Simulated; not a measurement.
**The vacancy V_N in GaN (P6_3mc) at charge −1**

How does the lattice of GaN (P6_3mc) respond to V_N at charge −1, and which states lie at the filling edge? The model is a cell of 72 host atoms with 1 N taken out.

Calculated with an electronic-structure code; plane-wave PAW DFT, r2SCAN; relaxation and single points of a defect supercell at fixed charge in a uniform background.

**1. Set-up**

The cell holds 71 atoms: 36 Ga and 35 N. Its edges and angles: a = 9.550 Å, b = 9.550 Å, c = 10.368 Å, α = 90.0°, β = 90.0°, γ = 120.0°. It derives from GaN (space group P6_3mc). Nearest the centre at fractional (0.556, 0.444, 0.438): Ga26 at 1.95 Å, Ga57 at 1.95 Å, Ga34 at 1.95 Å, Ga33 at 1.95 Å, N59 at 3.18 Å, N28 at 3.18 Å, N35 at 3.18 Å, N32 at 3.18 Å. The cell carries charge −1.

As a file:

```xyz
71
Lattice="9.5498 0.0000 0.0000 -4.7749 8.2704 0.0000 0.0000 0.0000 10.3677" Properties=species:S:1:pos:R:3 pbc="T T T"
Ga    1.5916    0.9189    2.5873
Ga    0.0000    1.8379    5.1792
N     1.5916    0.9189    4.5405
N     0.0000    1.8379    1.9486
Ga    1.5916    0.9189    7.7711
Ga    0.0000    1.8379   10.3630
N     1.5916    0.9189    9.7243
N     0.0000    1.8379    7.1324
Ga    0.0000    3.6757    2.5873
Ga   -1.5916    4.5947    5.1792
N     0.0000    3.6757    4.5405
N    -1.5916    4.5947    1.9486
Ga    0.0000    3.6757    7.7711
Ga   -1.5916    4.5947   10.3630
N     0.0000    3.6757    9.7243
N    -1.5916    4.5947    7.1324
Ga   -1.5916    6.4325    2.5873
Ga   -3.1833    7.3515    5.1792
N    -1.5916    6.4325    4.5405
N    -3.1833    7.3515    1.9486
Ga   -1.5916    6.4325    7.7711
Ga   -3.1833    7.3515   10.3630
N    -1.5916    6.4325    9.7243
N    -3.1833    7.3515    7.1324
Ga    4.7749    0.9189    2.5873
Ga    3.1833    1.8379    5.1792
N     4.7749    0.9189    4.5405
N     3.1833    1.8379    1.9486
Ga    4.7749    0.9189    7.7711
Ga    3.1833    1.8379   10.3630
N     4.7749    0.9189    9.7243
N     3.1833    1.8379    7.1324
Ga    3.1833    3.6757    2.5873
Ga    1.5916    4.5947    5.1792
N     1.5916    4.5947    1.9486
Ga    3.1833    3.6757    7.7711
Ga    1.5916    4.5947   10.3630
N     3.1833    3.6757    9.7243
N     1.5916    4.5947    7.1324
Ga    1.5916    6.4325    2.5873
Ga    0.0000    7.3515    5.1792
N     1.5916    6.4325    4.5405
N     0.0000    7.3515    1.9486
Ga    1.5916    6.4325    7.7711
Ga    0.0000    7.3515   10.3630
N     1.5916    6.4325    9.7243
N     0.0000    7.3515    7.1324
Ga    7.9582    0.9189    2.5873
Ga    6.3665    1.8379    5.1792
N     7.9582    0.9189    4.5405
N     6.3665    1.8379    1.9486
Ga    7.9582    0.9189    7.7711
Ga    6.3665    1.8379   10.3630
N     7.9582    0.9189    9.7243
N     6.3665    1.8379    7.1324
Ga    6.3665    3.6757    2.5873
Ga    4.7749    4.5947    5.1792
N     6.3665    3.6757    4.5405
N     4.7749    4.5947    1.9486
Ga    6.3665    3.6757    7.7711
Ga    4.7749    4.5947   10.3630
N     6.3665    3.6757    9.7243
N     4.7749    4.5947    7.1324
Ga    4.7749    6.4325    2.5873
Ga    3.1833    7.3515    5.1792
N     4.7749    6.4325    4.5405
N     3.1833    7.3515    1.9486
Ga    4.7749    6.4325    7.7711
Ga    3.1833    7.3515   10.3630
N     4.7749    6.4325    9.7243
N     3.1833    7.3515    7.1324
```

Screening for the image-charge correction: ε∞ = (5.83, 5.83, 6.02), ε0 = (10.10, 10.10, 11.19), computed on the host (DFPT, PBEsol, on the r2SCAN cell), and a cell off the functional's own equilibrium shifts the ionic part.

The cell's shortest repeat is 9.5 Å.

**2. Relaxing the atoms, r2SCAN**

Each atom starts 0.05 Å or so off its site in a random direction: a symmetric start keeps its symmetry, and would miss off-centre moves and Jahn–Teller distortions. Forces are taken at one point at (¼, ¼, ¼). The cell holds 1 electron more than the neutral one, with a uniform background that keeps it neutral on the whole.

qm1.relax/input.yaml reads:

```yaml
crystal:
  lattice:
    - [9.54981763, 0.0, 0.0]
    - [-4.77490882, 8.27038467, 0.0]
    - [0.0, 0.0, 10.36766323]
  atoms:
    - { symbol: Ga, position: [0.22222222, 0.11111111, 0.24955312] }
    - { symbol: Ga, position: [0.11111111, 0.22222222, 0.49955312] }
    - { symbol: "N", position: [0.22222222, 0.11111111, 0.43794688] }
    - { symbol: "N", position: [0.11111111, 0.22222222, 0.18794688] }
    - { symbol: Ga, position: [0.22222222, 0.11111111, 0.74955312] }
    - { symbol: Ga, position: [0.11111111, 0.22222222, 0.99955312] }
    - { symbol: "N", position: [0.22222222, 0.11111111, 0.93794688] }
    - { symbol: "N", position: [0.11111111, 0.22222222, 0.68794688] }
    - { symbol: Ga, position: [0.22222222, 0.44444444, 0.24955312] }
    - { symbol: Ga, position: [0.11111111, 0.55555556, 0.49955312] }
    - { symbol: "N", position: [0.22222222, 0.44444444, 0.43794688] }
    - { symbol: "N", position: [0.11111111, 0.55555556, 0.18794688] }
    - { symbol: Ga, position: [0.22222222, 0.44444444, 0.74955312] }
    - { symbol: Ga, position: [0.11111111, 0.55555556, 0.99955312] }
    - { symbol: "N", position: [0.22222222, 0.44444444, 0.93794688] }
    - { symbol: "N", position: [0.11111111, 0.55555556, 0.68794688] }
    - { symbol: Ga, position: [0.22222222, 0.77777778, 0.24955312] }
    - { symbol: Ga, position: [0.11111111, 0.88888889, 0.49955312] }
    - { symbol: "N", position: [0.22222222, 0.77777778, 0.43794688] }
    - { symbol: "N", position: [0.11111111, 0.88888889, 0.18794688] }
    - { symbol: Ga, position: [0.22222222, 0.77777778, 0.74955312] }
    - { symbol: Ga, position: [0.11111111, 0.88888889, 0.99955312] }
    - { symbol: "N", position: [0.22222222, 0.77777778, 0.93794688] }
    - { symbol: "N", position: [0.11111111, 0.88888889, 0.68794688] }
    - { symbol: Ga, position: [0.55555556, 0.11111111, 0.24955312] }
    - { symbol: Ga, position: [0.44444444, 0.22222222, 0.49955312] }
    - { symbol: "N", position: [0.55555556, 0.11111111, 0.43794688] }
    - { symbol: "N", position: [0.44444444, 0.22222222, 0.18794688] }
    - { symbol: Ga, position: [0.55555556, 0.11111111, 0.74955312] }
    - { symbol: Ga, position: [0.44444444, 0.22222222, 0.99955312] }
    - { symbol: "N", position: [0.55555556, 0.11111111, 0.93794688] }
    - { symbol: "N", position: [0.44444444, 0.22222222, 0.68794688] }
    - { symbol: Ga, position: [0.55555556, 0.44444444, 0.24955312] }
    - { symbol: Ga, position: [0.44444444, 0.55555556, 0.49955312] }
    - { symbol: "N", position: [0.44444444, 0.55555556, 0.18794688] }
    - { symbol: Ga, position: [0.55555556, 0.44444444, 0.74955312] }
    - { symbol: Ga, position: [0.44444444, 0.55555556, 0.99955312] }
    - { symbol: "N", position: [0.55555556, 0.44444444, 0.93794688] }
    - { symbol: "N", position: [0.44444444, 0.55555556, 0.68794688] }
    - { symbol: Ga, position: [0.55555556, 0.77777778, 0.24955312] }
    - { symbol: Ga, position: [0.44444444, 0.88888889, 0.49955312] }
    - { symbol: "N", position: [0.55555556, 0.77777778, 0.43794688] }
    - { symbol: "N", position: [0.44444444, 0.88888889, 0.18794688] }
    - { symbol: Ga, position: [0.55555556, 0.77777778, 0.74955312] }
    - { symbol: Ga, position: [0.44444444, 0.88888889, 0.99955312] }
    - { symbol: "N", position: [0.55555556, 0.77777778, 0.93794688] }
    - { symbol: "N", position: [0.44444444, 0.88888889, 0.68794688] }
    - { symbol: Ga, position: [0.88888889, 0.11111111, 0.24955312] }
    - { symbol: Ga, position: [0.77777778, 0.22222222, 0.49955312] }
    - { symbol: "N", position: [0.88888889, 0.11111111, 0.43794688] }
    - { symbol: "N", position: [0.77777778, 0.22222222, 0.18794688] }
    - { symbol: Ga, position: [0.88888889, 0.11111111, 0.74955312] }
    - { symbol: Ga, position: [0.77777778, 0.22222222, 0.99955312] }
    - { symbol: "N", position: [0.88888889, 0.11111111, 0.93794688] }
    - { symbol: "N", position: [0.77777778, 0.22222222, 0.68794688] }
    - { symbol: Ga, position: [0.88888889, 0.44444444, 0.24955312] }
    - { symbol: Ga, position: [0.77777778, 0.55555556, 0.49955312] }
    - { symbol: "N", position: [0.88888889, 0.44444444, 0.43794688] }
    - { symbol: "N", position: [0.77777778, 0.55555556, 0.18794688] }
    - { symbol: Ga, position: [0.88888889, 0.44444444, 0.74955312] }
    - { symbol: Ga, position: [0.77777778, 0.55555556, 0.99955312] }
    - { symbol: "N", position: [0.88888889, 0.44444444, 0.93794688] }
    - { symbol: "N", position: [0.77777778, 0.55555556, 0.68794688] }
    - { symbol: Ga, position: [0.88888889, 0.77777778, 0.24955312] }
    - { symbol: Ga, position: [0.77777778, 0.88888889, 0.49955312] }
    - { symbol: "N", position: [0.88888889, 0.77777778, 0.43794688] }
    - { symbol: "N", position: [0.77777778, 0.88888889, 0.18794688] }
    - { symbol: Ga, position: [0.88888889, 0.77777778, 0.74955312] }
    - { symbol: Ga, position: [0.77777778, 0.88888889, 0.99955312] }
    - { symbol: "N", position: [0.88888889, 0.77777778, 0.93794688] }
    - { symbol: "N", position: [0.77777778, 0.88888889, 0.68794688] }
  host:
    repeats: [3, 3, 2]
    atoms:
      - { symbol: Ga, position: [0.66666667, 0.33333333, 0.49910624] }
      - { symbol: Ga, position: [0.33333333, 0.66666667, 0.99910624] }
      - { symbol: "N", position: [0.66666667, 0.33333333, 0.87589376] }
      - { symbol: "N", position: [0.33333333, 0.66666667, 0.37589376] }
total_charge: -1
basis:
  ecutwfc: 500
  xc_grid: 2
hamiltonian:
  xc: r2scan
  pseudopotentials: { kind: paw, paw: { folder: soft_1 } }
kpoints:
  mp_grid: { grid: [1, 1, 1], shift: [0.25, 0.25, 0.25] }
scf:
  occupations: { method: fixed }
  max_iter: 100
output:
  forces: true
  charged_corrections:
    epsilon: [5.83, 5.83, 6.02]
    static_epsilon: [10.1, 10.1, 11.19]
    defect_position: [0.555556, 0.444444, 0.437947]
relax:
  f_tol: 0.02
  max_steps: 80
  random_displacement: { amplitude: 0.05, seed: 2137 }
checkpoint:
  write: "../qm1.relax.run"
  compress: false
  write_wavefunctions: true
  write_every: 100000
```

On the command line:

```
dft run input.yaml --threads 8 --pin off --max-ram 15073MiB --backend cpu --events-out ev --progress --plain --runs-dir out
```

Numbers of over 12 decimals in the logs are rounded to 6 here.

Log:

```text
[... repeated set-up lines and file paths are left out, and long positions are rounded to six places ...]
Engine: dft, aarch64-unknown-linux-gnu
Pseudopotentials: kind: paw
Pseudopotential: Ga, paw, valence charge 13, recommended cutoff 500 eV (meta_gga), soft_1/Ga.paw
Pseudopotential: N, paw, valence charge 5, recommended cutoff 500 eV (meta_gga), soft_1/N.paw
Functional definition: r2SCAN
  parameter k0 = 0.174
  parameter k1 = 0.065
  parameter a1 = 4.9479
  exchange = r2scan_x(k0 = k0, k1 = k1, a1 = a1)
  correlation = r2scan_c
Crystal: 71 atoms, lattice volume = 818.845 Å³
Basis set: ecut = 500 eV, 20899 PW (Γ), exchange–correlation on 144×144×160 points (8 copies of the dense FFT grid, shifted against one another)
Bands: 393, of which v1, the nominal top of the filled ones, is band 322 counted from 1 (321 counted from 0)
Symmetry: 1 space group operations
k-points: 1
Non-local potential: Ga, projectors of the file, l = 0: 2, l = 1: 2, l = 2: 3, l = 3: 1
Non-local potential: N, projectors of the file, l = 0: 2, l = 1: 2, l = 2: 1
PAW form: soft (Blöchl's): semilocal exchange-correlation on the pseudo side does not see the compensation charge
PAW frozen core: Ga, regenerated for the run's functional (the file was generated under x = pbe(κ = 0.804, μ = 0.219515), c = pbe(β = 0.066725))
PAW frozen core: N, regenerated for the run's functional (the file was generated under x = pbe(κ = 0.804, μ = 0.219515), c = pbe(β = 0.066725))
PAW one-centre angular grid: Ga, 590 points (default); XC on 160 Gauss nodes
PAW one-centre angular grid: N, 302 points (default); XC on 160 Gauss nodes
Initial density: superposition of atomic densities (chi_scale 0.1, normalization cell, long waves kept (reshape's long-wave potential 0.27 eV rms))
Initial wavefunctions: pseudopotential atomic-orbital guess
Functional: x = r2scan, c = r2scan; τ floored in thin density (d = 2e-4 eV/Å³)
SCF iter   1: F=—  HF=-149962.210389 eV  |F-HF|=—  |Δ(HF+E_count)|=         —  Δρ=1.08e-1  dr2=8.22e1  dr2_τ=9.89e0  ethr=3.10e-3  ⟨swp⟩=4.0  Hψ=1031  notcnv=0  defer=65
preconditioner: auto → Resta (q_TF=auto, 2.621 Å⁻¹)  ε∞=4.5  [insulator: Δε(μ)=0.375 eV  Ē_g=17.667 eV  n_scr=236 (ndim 8)  ℏωp=32.9 eV  f_vac=0.000  ε∞_Penn≈4.5]
SCF iter   2: F=—  HF=-149946.425752 eV  |F-HF|=—  |Δ(HF+E_count)|=    1.58e1  Δρ=4.91e-2  dr2=1.18e1  dr2_τ=1.25e0  ethr=3.10e-3  ⟨swp⟩=2.0  Hψ=760  notcnv=0  defer=68
SCF iter   3: F=—  HF=-149947.863754 eV  |F-HF|=—  |Δ(HF+E_count)|=    1.44e0  Δρ=1.72e-2  dr2=1.86e0  dr2_τ=1.33e-1  ethr=1.84e-3  ⟨swp⟩=2.0  Hψ=334  notcnv=0  defer=69
SCF iter   4: F=—  HF=-149947.832299 eV  |F-HF|=—  |Δ(HF+E_count)|=   3.15e-2  Δρ=3.27e-3  dr2=8.12e-2  dr2_τ=4.99e-3  ethr=2.89e-4  ⟨swp⟩=3.0  Hψ=754  notcnv=0  defer=69
SCF iter   5: F=—  HF=-149947.863151 eV  |F-HF|=—  |Δ(HF+E_count)|=   3.09e-2  Δρ=2.43e-3  dr2=3.18e-2  dr2_τ=1.33e-3  ethr=1.26e-5  ⟨swp⟩=3.0  Hψ=654  notcnv=0  defer=69
SCF iter   6: F=—  HF=-149947.850918 eV  |F-HF|=—  |Δ(HF+E_count)|=   1.22e-2  Δρ=4.42e-4  dr2=2.18e-3  dr2_τ=6.32e-5  ethr=4.94e-6  ⟨swp⟩=2.0  Hψ=652  notcnv=0  defer=69
SCF iter   7: F=—  HF=-149947.851494 eV  |F-HF|=—  |Δ(HF+E_count)|=   5.76e-4  Δρ=2.33e-4  dr2=8.01e-4  dr2_τ=4.18e-5  ethr=3.39e-7  ⟨swp⟩=2.0  Hψ=691  notcnv=0  defer=69
SCF iter   8: F=—  HF=-149947.851411 eV  |F-HF|=—  |Δ(HF+E_count)|=   8.29e-5  Δρ=7.24e-5  dr2=3.91e-5  dr2_τ=2.24e-6  ethr=1.24e-7  ⟨swp⟩=2.0  Hψ=625  notcnv=0  defer=69
SCF iter   9: F=—  HF=-149947.851445 eV  |F-HF|=—  |Δ(HF+E_count)|=   3.31e-5  Δρ=3.82e-5  dr2=1.19e-5  dr2_τ=1.20e-6  ethr=1.55e-9  ⟨swp⟩=4.0  Hψ=1281  notcnv=0
SCF iter  10: F=-149947.851442 eV  HF=-149947.851445 eV  |F-HF|=3.46e-6  |Δ(HF+E_count)|=   6.09e-7  Δρ=1.99e-5  dr2=3.80e-6  dr2_τ=5.12e-7  ethr=1.55e-9  ⟨swp⟩=4.0  Hψ=1201  notcnv=0
SCF 1 converged in 10 iterations: F = -149947.851442 eV  dr2 = 3.80e-6
  greatest PAW one-centre occupation: 0.994 electrons in one spin orbital (limit 2), on the Ga atom at site 12 (counted from 0), in its partial waves of l = 2
relax step   1: F+E_penalty+E_count = -149947.85144177 eV  Δ(F+E_penalty+E_count) = +0.000e0 eV  max|allowed force component| = 1.814e0 eV/Å  Δτ_max = 0.0000 Å  (10 SCF iters, dr2 threshold 1.00e-5 eV, accepted)
[... the SCF cycles and remarks between the steps are left out from here to the last step ...]
relax step   2: F+E_penalty+E_count = -149949.84570243 eV  Δ(F+E_penalty+E_count) = -1.994e0 eV  max|allowed force component| = 1.148e0 eV/Å  Δτ_max = 0.1936 Å  (6 SCF iters, dr2 threshold 1.00e-4 eV, accepted)
relax step   3: F+E_penalty+E_count = -149950.48478119 eV  Δ(F+E_penalty+E_count) = -6.391e-1 eV  max|allowed force component| = 6.128e-1 eV/Å  Δτ_max = 0.1949 Å  (6 SCF iters, dr2 threshold 8.24e-5 eV, accepted)
relax step   4: F+E_penalty+E_count = -149950.66464916 eV  Δ(F+E_penalty+E_count) = -1.799e-1 eV  max|allowed force component| = 1.442e-1 eV/Å  Δτ_max = 0.0785 Å  (6 SCF iters, dr2 threshold 1.00e-4 eV, accepted)
relax step   5: F+E_penalty+E_count = -149950.67566290 eV  Δ(F+E_penalty+E_count) = -1.101e-2 eV  max|allowed force component| = 8.623e-2 eV/Å  Δτ_max = 0.0149 Å  (6 SCF iters, dr2 threshold 1.30e-6 eV, accepted)
relax step   6: F+E_penalty+E_count = -149950.67715592 eV  Δ(F+E_penalty+E_count) = -1.493e-3 eV  max|allowed force component| = 1.715e-2 eV/Å  Δτ_max = 0.0103 Å  (6 SCF iters, dr2 threshold 4.65e-7 eV, accepted)
iter 1 solved again at ethr=8.94e-12 eV; its pass at ethr=3.10e-3 eV (dr2=5.76e-8 eV) is discarded
SCF iter   1: F=—  HF=-149950.677156 eV  |F-HF|=—  |Δ(HF+E_count)|=         —  Δρ=2.90e-6  dr2=5.76e-8  dr2_τ=3.21e-9  ethr=8.94e-12  ⟨swp⟩=1.0  Hψ=999  notcnv=0  defer=63
SCF iter   2: F=-149950.677156 eV  HF=-149950.677156 eV  |F-HF|=1.05e-8  |Δ(HF+E_count)|=  6.11e-10  Δρ=1.58e-6  dr2=1.71e-8  dr2_τ=5.15e-10  ethr=8.94e-12  ⟨swp⟩=4.0  Hψ=1206  notcnv=0
SCF 7 converged in 2 iterations: F = -149950.677156 eV  dr2 = 1.71e-8
relax step   7: F+E_penalty+E_count = -149950.67715596 eV  Δ(F+E_penalty+E_count) = -4.531e-8 eV  max|allowed force component| = 1.715e-2 eV/Å  Δτ_max = 0.0000 Å  (2 SCF iters, accepted)
NSCF: frozen V_eff on 1 k-points
the band table was solved once a step of the walk had ended and its energy, with any forces and stress, was formed, with the checks that follow a solve (1481 applications of the Hamiltonian). They found nothing against the state; [...]
iter 1 solved again at ethr=2.65e-12 eV; its pass at ethr=3.10e-3 eV (dr2=1.71e-8 eV) is discarded
SCF iter   1: F=—  HF=-149950.677156 eV  |F-HF|=—  |Δ(HF+E_count)|=         —  Δρ=1.57e-6  dr2=1.71e-8  dr2_τ=5.15e-10  ethr=2.65e-12  ⟨swp⟩=2.0  Hψ=1404  notcnv=0
SCF iter   2: F=-149950.677156 eV  HF=-149950.677156 eV  |F-HF|=4.92e-9  |Δ(HF+E_count)|=   8.41e-9  Δρ=1.04e-6  dr2=7.78e-9  dr2_τ=1.07e-10  ethr=2.65e-12  ⟨swp⟩=3.0  Hψ=1013  notcnv=0
SCF 8 converged in 2 iterations: F = -149950.677156 eV  dr2 = 7.78e-9
NSCF: frozen V_eff on 1 k-points
the band table was solved once a step of the walk had ended and its energy, with any forces and stress, was formed, with the checks that follow a solve (1098 applications of the Hamiltonian). They found nothing against the state; [...]
SCF converged after 2 iterations
Free energy (F): -149950.677156 eV
Harris-Foulkes:  -149950.677156 eV  (|F-HF|=4.92e-9)
Internal energy: -149950.677156 eV  (E = F + TS)
E sigma→0 (E₀):  -149950.677156 eV
Fermi energy:    11.231854 eV
--- Per-component energies (eV) ---
  E_band       = -607.324605
  E_kinetic    = 8535.081741
  E_local      = -50995.180082  (includes V_loc(G=0)·N_el)
  E_nonlocal   = -1951.379501
  E_hartree    = 32367.242764
  E_xc         = -4121.753067
  E_vxc        = -4971.884609  (∫ρ·V_xc dr)
  E_paw        = -76947.142944  (= ΣΔE_a)
  E_vpaw       = -16229.608454  (= ΣTr[D̂ρ^β])
  E_aug_tail   = 0.000860  (compensation charges beyond the density's cutoff)
  E_vtau       = 271.160493  (kinetic-family band-sum trace: ∫τ·v_τ [+ j·A + Jᵃ·Aᵃ] dr)
  E_ewald      = -56813.001807
  E_core_change = -24.545120  (= ΣΔE_core)
  E_smearing   = -0.000000  (= −TS)
  E_closure    = 0.000000  (closes the sum)
  E_deformation_potential = -17.959546  (in the stress; not in F)
  Σ components = -149950.677156   (vs F -149950.677156, Δ=0.00e0)
--- Forces (eV/Å), atoms counted from 1 ---
  atom   1  Ga    -0.00018057    -0.00424738    -0.00141843
  atom   2  Ga     0.00004202     0.00521958     0.00159906
  [... 23 atoms left out ...]
  atom  26  Ga    -0.00646503    -0.00441140     0.00193263
  [... 1 atom left out ...]
  atom  28  N      0.00228735     0.00687705     0.01413592
  [... 3 atoms left out ...]
  atom  32  N     -0.00026872     0.00084917     0.00136229
  atom  33  Ga     0.00364608     0.00101491    -0.00895849
  atom  34  Ga     0.01601608     0.00533642     0.00157233
  atom  35  N     -0.00476029    -0.00483198     0.00007755
  [... 3 atoms left out ...]
  atom  39  N      0.00477233    -0.00367609    -0.00570720
  [... 17 atoms left out ...]
  atom  57  Ga     0.00608796     0.00453544     0.00079600
  [... 1 atom left out ...]
  atom  59  N     -0.00692405    -0.00798262     0.00215059
  [... 3 atoms left out ...]
  atom  63  N      0.00052031    -0.00168176     0.00240335
  [... 8 atoms left out ...]
  max |Σ_I F_I| component: 5.15e-4 eV/Å
--- Charged-cell corrections in eV (Makov–Payne, q = -1.000 e, ε = [10.100, 10.100, 11.190]) ---
  F (periodic)     = -149950.677156  (uncorrected; the corrections below are reported, never added to it)
  E_corr1          = +0.209877  (monopole, q²α_M/2ε̄L, of the cell on which ε is isotropic)
  F Makov-Payne    = -149950.467279  (F + E_corr1; no measured alignment; for a localised charge, not one spread in a band: unchecked)
  no potential alignment in this run, which stands beside a crystal: run the host's input off dft write-host-input, and read the two finished runs by dft place-levels (neither reads a slab, a wire or a sheet, whose cell leaves a vacuum)
--- Band table (eV) ---
  k-point 0: bands = ["-7.2083", "-7.0142", "-6.9655", "-6.9098", [... 385 left out ...] "18.4516", "18.5082", "18.6691", "18.7119"]
--- Relaxed structure (7 steps of the walk, 7 accepted, 0 SCFs on fresh bases) ---
  F+E_penalty+E_count = -149950.67715596 eV   max|allowed force component| = 1.715e-2 eV/Å
  atoms:
    - { symbol: Ga, position: [0.217941, 0.104170, 0.247377] }
    - { symbol: Ga, position: [0.117407, 0.227864, 0.498083] }
    [... 23 atoms left out ...]
    - { symbol: Ga, position: [0.450097, 0.236630, 0.473362] }
    [... 1 atom left out ...]
    - { symbol: N, position: [0.435362, 0.203017, 0.176932] }
    [... 3 atoms left out ...]
    - { symbol: N, position: [0.448659, 0.229636, 0.675140] }
    - { symbol: Ga, position: [0.539415, 0.416409, 0.262413] }
    - { symbol: Ga, position: [0.478864, 0.567992, 0.504997] }
    - { symbol: N, position: [0.446860, 0.549088, 0.191894] }
    [... 3 atoms left out ...]
    - { symbol: N, position: [0.446078, 0.559011, 0.693838] }
    [... 17 atoms left out ...]
    - { symbol: Ga, position: [0.758533, 0.569188, 0.506615] }
    [... 1 atom left out ...]
    - { symbol: N, position: [0.767483, 0.547948, 0.193539] }
    [... 3 atoms left out ...]
    - { symbol: N, position: [0.782787, 0.559603, 0.695447] }
    [... 8 atoms left out ...]
```

Elapsed: 1.7 min, on 8 threads of Arm Neoverse V2, shared host; peak memory 2.7 GiB.

(Continued in part 2 of 2.)

[Logs are printed without paths, hosts, clocks, repeated set-up lines and the standing remarks that a program may print on its own settings, such as how far it seeks lower states.]

[Hosts, paths, dates, database ids (printed as entryN), source tags and the programs' standing remarks are cut or masked in the printed files.]

[A defect's name tells the site on which it was built; relaxed atoms can leave that site.]

[For some hosts the program warned that the k-mesh of the response run may be too coarse for force constants and the static dielectric constant; such warnings are not shown here.]
